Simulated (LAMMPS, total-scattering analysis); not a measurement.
## 40SiO2-39Al2O3-21TiO2 (mol %): what went wrong in the second run?

Both are classical molecular dynamics (LAMMPS) with the Morse and Coulomb pair potential with partial charges (Pedone, Malavasi, Menziani, Cormack and Segre, J. Phys. Chem. B 110, 11780 (2006)). S(Q) is the Faber–Ziman total, Σ ci cj fi fj (Sij − 1)/⟨f⟩² + 1. Below 4 Å⁻¹ the partials are summed on the cell's own reciprocal vectors (from 0.32 Å⁻¹) and folded with a Gaussian of σ = 0.07 Å⁻¹; above it they are transforms of g(r) out to 9.6 Å, tapered over the last 40 %. X-rays take neutral-atom form factors, neutrons coherent lengths (Si 4.15071, Al 3.449, Ti -3.37, O 5.8037 fm). G(r) = 4πrρ₀[g(r) − 1] carries the resolution of a Lorch-windowed transform up to 20 Å⁻¹. The patterns are simulated, not measured. The potential has fixed partial charges and no three-body term, so angles and changes of cation coordination with composition are its weak points, and some glasses come out too dense.

## First run

in.lmp:

```
# melt and quench of 40SiO2-39Al2O3-21TiO2 (mol %)
units metal
atom_style charge
boundary p p p
region box block 0 20.0555 0 20.0555 0 20.0555
create_box 4 box
mass 1 28.0850   # Si
mass 2 26.9815   # Al
mass 3 47.8670   # Ti
mass 4 15.9990   # O
create_atoms 1 random 63 2911 NULL overlap 1.5 maxtry 2000
create_atoms 2 random 124 2918 NULL overlap 1.5 maxtry 2000
create_atoms 3 random 33 2925 NULL overlap 1.5 maxtry 2000
create_atoms 4 random 378 2932 NULL overlap 1.5 maxtry 2000
pair_style hybrid/overlay pedone 5.5 coul/long 8.0
pair_coeff * * coul/long
pair_coeff 1 4 pedone 0.340554 2.006700 2.100000 1   # Si-O
pair_coeff 2 4 pedone 0.361581 1.900442 2.164818 0.9   # Al-O
pair_coeff 3 4 pedone 0.024235 2.254703 2.708943 1   # Ti-O
pair_coeff 4 4 pedone 0.042395 1.379316 3.618701 22   # O-O
set type 1 charge 2.4
set type 2 charge 1.8
set type 3 charge 2.4
set type 4 charge -1.2
kspace_style pppm 1.0e-4
neigh_modify delay 0 every 1 check yes
thermo_style custom step time temp pe press density
thermo_modify norm yes
timestep 0.002
thermo 100
minimize 1e-4 1e-4 200 2000
reset_timestep 0
velocity all create 4000 2912 mom yes dist gaussian
fix lim all nve/limit 0.05
fix lan all langevin 4000 4000 0.2 2913 zero yes
thermo 500
run 1000 post no
unfix lim
unfix lan
thermo 1333
fix md all nvt temp 4000 4000 0.2
run 4000 post no
unfix md
thermo 2250
fix md all nvt temp 4000 2200 0.2
run 4500 post no
unfix md
thermo 100
fix md all npt temp 2200 2000 0.2 iso 0 0 2
run 500 post no
unfix md
thermo 1250
fix md all npt temp 2000 2000 0.2 iso 0 0 2
run 2500 post no
unfix md
print "== production at 2000 K"
dump d all custom 200 s0.traj id type xu yu zu
dump_modify d sort id format float %.3f
thermo 100
fix md all npt temp 2000 2000 0.2 iso 0 0 2
run 4000 post no
unfix md
undump d
thermo 850
fix md all npt temp 2000 300 0.2 iso 0 0 2
run 4250 post no
unfix md
thermo 1250
fix md all npt temp 300 300 0.2 iso 0 0 2
run 2500 post no
unfix md
print "== production at 300 K"
dump d all custom 200 s1.traj id type xu yu zu
dump_modify d sort id format float %.3f
thermo 100
fix md all npt temp 300 300 0.2 iso 0 0 2
run 4000 post no
unfix md
undump d
```

```console
$ lmp -in in.lmp -log none -nocite
```

```text
[a thinned log: between the lines shown up to 5 are left out unmarked, longer gaps are marked]
LAMMPS (22 Jul 2025 - Update 4)
Created orthogonal box = (0 0 0) to (20.0555 20.0555 20.0555)
Created 63 atoms
Created 124 atoms
Created 33 atoms
Created 378 atoms
PPPM initialization ...
  G vector (1/distance) = 0.37321796
  grid = 20 20 20
  estimated relative force accuracy = 9.1668974e-05
   Step          Time           Temp          PotEng         Press         Density
         0   0              0             -0.95293168     607059.31      2.6229874
       100   0.2            0             -14.99324      -47171.028      2.6229874
       106   0.212          0             -15.00529      -44873.158      2.6229874
[... 38 lines left out ...]
== production at 2000 K (one thermo line in eight is kept)
[... 21 lines left out ...]
     23250   46.5           301.45168     -15.175617      2683.3954      3.0377417
Loop time of 6.11533 s on 1 MPI rank(s) for 2500 steps with 598 atoms
== production at 300 K (one thermo line in eight is kept)
   Step          Time           Temp          PotEng         Press         Density
     23250   46.5           301.45168     -15.175618      2682.944       3.0377417
     24000   48             313.469       -15.178435      4970.9478      3.0402211
     24800   49.6           288.68838     -15.177172     -901.95932      3.0260038
     25600   51.2           316.50641     -15.17815       653.10689      3.041733
     26400   52.8           304.83283     -15.175483     -4359.165       3.0247592
     27200   54.4           301.11662     -15.176837     -10782.528      3.0160545
Loop time of 9.77077 s on 1 MPI rank(s) for 4000 steps with 598 atoms
```

Run time: 63 s on 1 thread of Intel(R) Xeon(R) 6975P-C (Granite Rapids), with other jobs on the host, peak memory 0.1 GiB.

## Second run

Contents of in.lmp:

```
# melt and quench of 40SiO2-39Al2O3-21TiO2 (mol %)
units metal
atom_style charge
boundary p p p
region box block 0 20.0555 0 20.0555 0 20.0555
create_box 4 box
mass 1 28.0850   # Si
mass 2 26.9815   # Al
mass 3 47.8670   # Ti
mass 4 15.9990   # O
create_atoms 1 random 63 2914 NULL overlap 1.5 maxtry 2000
create_atoms 2 random 124 2921 NULL overlap 1.5 maxtry 2000
create_atoms 3 random 33 2928 NULL overlap 1.5 maxtry 2000
create_atoms 4 random 378 2935 NULL overlap 1.5 maxtry 2000
pair_style hybrid/overlay pedone 5.5 coul/long 8.0
pair_coeff * * coul/long
pair_coeff 1 4 pedone 0.340554 2.006700 2.100000 1   # Si-O
pair_coeff 2 4 pedone 0.361581 1.900442 2.164818 0.9   # Al-O
pair_coeff 3 4 pedone 0.024235 2.254703 2.708943 1   # Ti-O
pair_coeff 4 4 pedone 0.042395 1.379316 3.618701 22   # O-O
set type 1 charge 2.4
set type 2 charge 1.8
set type 3 charge 2.4
set type 4 charge -1.2
kspace_style pppm 1.0e-4
neigh_modify delay 0 every 1 check yes
thermo_style custom step time temp pe press density
thermo_modify norm yes
timestep 0.002
thermo 100
minimize 1e-4 1e-4 200 2000
reset_timestep 0
velocity all create 300 2915 mom yes dist gaussian
fix lim all nve/limit 0.05
fix lan all langevin 300 300 0.2 2916 zero yes
thermo 500
run 1000 post no
unfix lim
unfix lan
thermo 166
fix md all nvt temp 300 300 0.2
run 500 post no
unfix md
thermo 1250
fix md all npt temp 300 300 0.2 iso 0 0 2
run 2500 post no
unfix md
print "== production at 300 K"
dump d all custom 200 s0.traj id type xu yu zu
dump_modify d sort id format float %.3f
thermo 100
fix md all npt temp 300 300 0.2 iso 0 0 2
run 4000 post no
unfix md
undump d
```

```console
$ lmp -in in.lmp -log none -nocite
```

```text
[a thinned log: between the lines shown up to 5 are left out unmarked, longer gaps are marked]
LAMMPS (22 Jul 2025 - Update 4)
Created orthogonal box = (0 0 0) to (20.0555 20.0555 20.0555)
Created 63 atoms
Created 124 atoms
Created 33 atoms
Created 378 atoms
PPPM initialization ...
  G vector (1/distance) = 0.37321796
  grid = 20 20 20
  estimated relative force accuracy = 9.1668974e-05
   Step          Time           Temp          PotEng         Press         Density
         0   0              0             -1.9740538      573871.48      2.6229874
        95   0.19           0             -14.982803     -37375.916      2.6229874
Loop time of 0.286399 s on 1 MPI rank(s) for 95 steps with 598 atoms
[... 6 lines left out ...]
   Step          Time           Temp          PotEng         Press         Density
[... 9 lines left out ...]
      1500   3              301.37113     -15.068875     -29677.336      2.6229874
      4000   8              325.44936     -15.099863      613.65367      2.8404655
Loop time of 5.89826 s on 1 MPI rank(s) for 2500 steps with 598 atoms
== production at 300 K (one thermo line in eight is kept)
   Step          Time           Temp          PotEng         Press         Density
      4000   8              325.44936     -15.09987       607.70332      2.8404655
      4800   9.6            299.12808     -15.099265      2471.0615      2.8409113
      5600   11.2           295.11071     -15.101358     -3866.2789      2.8416963
      6400   12.8           307.83093     -15.102785     -2687.887       2.840351
      7200   14.4           311.51379     -15.10498      -342.13119      2.8448373
      8000   16             302.89726     -15.103904     -2461.4595      2.8334763
Loop time of 9.45116 s on 1 MPI rank(s) for 4000 steps with 598 atoms
```

Run time: 18 s on 1 thread of Intel(R) Xeon(R) 6975P-C (Granite Rapids), with other jobs on the host, peak memory 0.15 GiB.

At 300 K:

| run | state | density (g/cm³) | first clear X-ray maximum (Å⁻¹) | its height (X-ray) | first clear neutron maximum (Å⁻¹) | its height (neutron) | Si–O (Å) | O around Si | Al–O (Å) | O on one former (%) |
| --- | --- | --- | --- | --- | --- | --- | --- | --- | --- | --- |
| first | rigid | 3.030 | 1.96 | 1.19 | 2.78 | 2.06 | 1.60 | 4.00 | 1.75 | 16.9 |
| second | rigid | 2.848 | 1.99 | 1.18 | 2.75 | 1.89 | 1.60 | 4.01 | 1.73 | 16.9 |

Maxima of S(Q), first run: X-ray: 1.96 (1.19), 4.59 (1.59), 8.01 (1.16), 11.88 (1.06); neutron: 2.78 (2.06), 4.96 (1.55), 7.68 (1.15), 12.15 (1.07). Second run: X-ray: 1.99 (1.18), 4.65 (1.64), 8.04 (1.16), 11.88 (1.07); neutron: 2.75 (1.89), 4.89 (1.54), 7.68 (1.14), 12.29 (1.07).

**Question.** What is wrong with the second run?

The fault: melt too cold, so the random start never mixes. The random start must be melted until it forgets itself. It ran to the end without complaint; its density is -6.0 % from the first run's and its potential energy 75 meV an atom from it. Its numbers aren't properties of the material.

[Logs are printed without paths, hosts, clocks, repeated set-up lines and the standing remarks that a program may print on its own settings, such as how far it seeks lower states.]
